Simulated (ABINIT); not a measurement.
# Excitons of WSe2 (P6_3/mmc) on ever denser meshes, part 2 of 2

Wanted: excitons and ε₂ of WSe2 (P6_3/mmc), with cost.

ABINIT 10.8.3; PBE and many-body steps on it, plane waves. Known limits of the many-body steps: not at the basis limit; no spin-orbit coupling; coarse k mesh; bindings not settled in the k mesh.

So far. Step 9 (Empty states on the mesh, 9×9×2 mesh, 76 bands): On this mesh the gap is 1.074 eV. Step 10 (k mesh (9×9×2)): The lowest state lies at 2.057 eV, 0.080 eV under the direct gap.

The database entry behind the starting cell differs from later determinations by our own check (a about 0.2 % long), so it need not match the best structure at ambient conditions.

## 11. Empty states on the mesh, 12×12×4 mesh, 76 bands

This step: DFT, PBE, plane waves, norm-conserving pseudopotentials.

The input, run.abi:

```
acell 3*1.0 Angstrom
rprim 
  3.290000000028 -0.000000000007 0.000000000000
  -1.645000000008 2.849223578479 0.000000000000
  0.000000000000 0.000000000000 12.970000000000
ntypat 2
znucl 74 34
natom 6
typat 1 1 2 2 2 2
xred 
  0.333333333333 0.666666666667 0.250000000000
  0.666666666667 0.333333333333 0.750000000000
  0.333333333333 0.666666666667 0.621000000000
  0.666666666667 0.333333333333 0.121000000000
  0.333333333333 0.666666666667 0.879000000000
  0.666666666667 0.333333333333 0.379000000000
pp_dirpath "pseudos"
pseudos "W.upf, Se.upf"
ecut 58
ngkpt 12 12 4
nshiftk 1
shiftk 0 0 0
kptopt 1
chksymbreak 0
iscf -2
irdden 1
istwfk *1
nband 76
nbdbuf 6
tolwfr 1e-09
nstep 60
prtvol 0
indata_prefix "in"
outdata_prefix "out"
tmpdata_prefix "tmp"
```

Launch:

```console
$ OMP_NUM_THREADS=1 mpirun -n 4 abinit run.abi > log
```

Wall time 11 min (4 MPI ranks of Arm Neoverse V1, shared host); peak memory 1.6 GiB.

This step gave:

* gap: 0.9782 eV
* k of the valence top: 0, 0, 0
* k of the conduction bottom: 0.1667, 0.1667, 0
* least direct gap: 1.524 eV
* k points computed: 57
* lowest point of the top converged band, above the valence top: 2.855 eV

On this mesh the gap is 0.978 eV.

## 12. k mesh (12×12×4)

This step: Bethe-Salpeter equation on PBE with a scissors shift, plane waves, norm-conserving pseudopotentials.

Changes to run.abi since step 11:

```diff
@@ -24,10 +24,21 @@
 chksymbreak 0
-iscf -2
+istwfk *1
+occopt 1
+irdwfk 1
+optdriver 99
+bs_calctype 1
+mbpt_sciss 0.613 eV
+bs_loband 61
+nband 64
+bs_exchange_term 1
+bs_coulomb_term 21
+bs_coupling 0
+bs_algorithm 1
+bs_freq_mesh 0 5 0.05 eV
+zcut 0.1 eV
+ecuteps 3
+ecutwfn 29
+inclvkb 2
+mdf_epsinf 18.75
 irdden 1
-istwfk *1
-nband 76
-nbdbuf 6
-tolwfr 1e-09
-nstep 60
-prtvol 0
 indata_prefix "in"
```

It took 6.6 min on 4 MPI ranks; peak memory 8.5 GiB; 26 min of CPU time.

This step gave:

* direct gap of the transition levels: 2.137 eV
* transitions in the window: 2304
* first strong exciton (over a fiftieth of the strongest listed): 2.085 eV
* lowest state: 2.085 eV
* binding of the lowest state below the direct gap: 0.05189 eV
* Coulomb term of one mesh cell: 0.05291 eV

The binding is 0.98 times the screened Coulomb term of one mesh cell (0.05 eV), so it is not shown settled.

The lowest state lies at 2.085 eV, 0.052 eV under the direct gap.

Mean over the three Cartesian directions of q; broadening 0.1 eV; transition window only. Limits: finite bands, cutoff and mesh; no spin-orbit coupling; exciton not shown settled in the k mesh. ε₂ against photon energy; read off at these points:

```
photon energy (eV)     BSE  no electron-hole interaction  Kohn-Sham, no shift
              0.00       0                             0                    0
              0.20  0.0151                        0.0136               0.0285
              0.40  0.0313                        0.0280               0.0601
              0.60  0.0496                        0.0443               0.0992
              0.80  0.0717                        0.0637                0.153
              1.00   0.100                        0.0883                 0.24
              1.20   0.140                         0.122                0.414
              1.40   0.199                         0.171                0.990
              1.60   0.303                         0.251                 2.74
              1.80   0.532                         0.412                 2.86
              2.00    1.46                         0.930                 5.57
              2.20    3.09                          2.71                 10.1
              2.40    3.24                          2.92                 9.53
              2.55    6.55                          3.96                 11.0
              2.60    8.23                          5.21                 10.9
              2.75    10.7                          9.50                 9.24
              2.80    10.3                          10.1                 8.97
              3.00    10.7                          9.37                 8.41
              3.10    11.0                          10.6                 6.54
              3.20    10.3                          11.0                 4.68
              3.40    8.39                          9.02                 2.39
              3.60    6.44                          8.48                0.867
              3.80    3.22                          4.91                0.445
              4.00    1.72                          2.50                0.278
              4.20   0.649                         0.923                0.196
              4.40   0.363                         0.465                0.147
              4.60   0.239                         0.289                0.114
              4.80   0.173                         0.203               0.0913
              5.00   0.132                         0.152               0.0746
```

The window of bands is narrower than in the first exciton run, so this row is not like for like with it.

## 13. Triplet (no exchange term)

Changes to run.abi since step 12:

```diff
@@ -19,3 +19,3 @@
 ecut 58
-ngkpt 12 12 4
+ngkpt 3 3 1
 nshiftk 1
@@ -30,6 +30,6 @@
 mbpt_sciss 0.613 eV
-bs_loband 61
-nband 64
-bs_exchange_term 1
-bs_coulomb_term 21
+bs_loband 56
+nband 70
+bs_exchange_term 0
+bs_coulomb_term 11
 bs_coupling 0
@@ -41,4 +41,3 @@
 inclvkb 2
-mdf_epsinf 18.75
-irdden 1
+irdscr 1
 indata_prefix "in"
```

The job ended after 24 s (4 MPI ranks; peak memory 0.81 GiB; 95 s of CPU time).

The lowest triplet lies at 1.703 eV; without spin-orbit coupling triplets are dark, so no spectrum is read.

## 14. First band above the last

Changes to run.abi since step 13:

```diff
@@ -30,5 +30,5 @@
 mbpt_sciss 0.613 eV
-bs_loband 56
+bs_loband 65
 nband 70
-bs_exchange_term 0
+bs_exchange_term 1
 bs_coulomb_term 11
@@ -37,3 +37,3 @@
 bs_freq_mesh 0 5 0.05 eV
-zcut 0.1 eV
+zcut 0.15 eV
 ecuteps 3
```

Elapsed: 4.8 s, on 4 MPI ranks; peak memory 0.21 GiB.

The run stopped with an error after 4.8 s.

The program's words: Wrong number of transitions: my_hsize= 0

The fault put into this input: a window without a filled band.

## 15. The runs together

Times are wall times on 4 MPI ranks of Arm Neoverse V1, shared host, good to a factor of about two.

```
                       run     mesh  transitions  broadening (eV)  direct gap (eV)  lowest state (eV)  binding (eV)  mesh cell's term (eV)  tallest peak (eV)  height     time
                  excitons    3×3×1          504              0.1            2.137              1.834         0.303                  0.212               1.85    53.0     24 s
           model screening    3×3×1           36              0.1            2.137              1.928         0.209                  0.212               1.95    42.3    8.1 s
            k mesh (6×6×2)    6×6×2          288              0.1            2.137              2.040         0.097                  0.106               3.20    12.4     24 s
            k mesh (9×9×2)    9×9×2          648              0.1            2.137              2.057         0.080                  0.081               2.95    13.2     54 s
          k mesh (12×12×4)  12×12×4         2304              0.1            2.137              2.085         0.052                  0.053               3.10    11.0  6.6 min
triplet (no exchange term)    3×3×1          504              0.1            2.137              1.703         0.434                  0.212                  -       -     24 s
```

## 16. Outcome

| Item | Value |
| --- | --- |
| excitons | lowest state 1.834 eV (not settled in the k mesh) |
| model screening | lowest state 1.928 eV (not settled in the k mesh) |
| k mesh (6×6×2) | lowest state 2.040 eV (not settled in the k mesh) |
| k mesh (9×9×2) | lowest state 2.057 eV (not settled in the k mesh) |
| k mesh (12×12×4) | lowest state 2.085 eV (not settled in the k mesh) |
| triplet (no exchange term) | lowest state 1.703 eV |

In words: On the 3×3×1 mesh the lowest exciton lies at 1.834 eV, 0.303 eV below the direct gap; one cell of the mesh carries a screened Coulomb term of 0.21 eV by a cubic estimate, rough for this lattice, so this binding is not shown settled. Between the two densest meshes the binding falls by 1.02 of the fall in the mesh cell's term (the screened Coulomb energy of a charge repeated on the supercell that the mesh stands for). The binding is still 1.0 times that term, so the mesh does not resolve the exciton and no limit can be drawn. Model screening, against «excitons (3×3×1)»: the lowest state moves by +0.094 eV (keys changed: bs_loband, nband, bs_coulomb_term, irdscr, mdf_epsinf and irdden). k mesh (6×6×2), against «model screening (3×3×1)»: the lowest state moves by +0.112 eV (keys changed: ngkpt). k mesh (9×9×2), against «k mesh (6×6×2)»: the lowest state moves by +0.016 eV (keys changed: ngkpt). k mesh (12×12×4), against «k mesh (9×9×2)»: the lowest state moves by +0.028 eV (keys changed: ngkpt). Triplet (no exchange term), against «excitons (3×3×1)»: the lowest state moves by −0.131 eV (keys changed: bs_exchange_term). Triplets are dark. A rigid shift treats all transitions alike. In the G0W0 table the openings from the upper filled bands to the empty bands at the same k run from +0.48 to +0.94 eV (median +0.65), where the shift is +0.61 eV, so peaks stand off by such differences. Lines within a few meV of each other can be one level split by numerical noise, or distinct levels. Screening is static and electronic alone, and only transitions inside the band window count. The 3×3×1 mesh is coarse for this cell, which bears on the long-range parts of exchange and screening. The many-body steps are scalar-relativistic: spin-orbit coupling is not in them.

[Paths, hosts, dates, memory and timing lines, banners, echoed tables and standing remarks are left out of the program output.]

[Logs are printed without paths, hosts, clocks, repeated set-up lines and the standing remarks that a program may print on its own settings, such as how far it seeks lower states.]

[Runs of the session that timed out or met a known fault of the program may be left out.]

[Hosts, paths, dates, database ids (printed as entryN), source tags and the programs' standing remarks are cut or masked in the printed files.]

[G0W0 gaps are taken among the corrected bands and points alone; a level outside them can change the order at an edge.]

[Where the unnamed code stands beside ABINIT at settings called matched, ABINIT's density can come from a denser mesh and the files from another edition; pairs whose starting gaps differed by over 0.03 eV were left out, so agreement reads better than it is.]
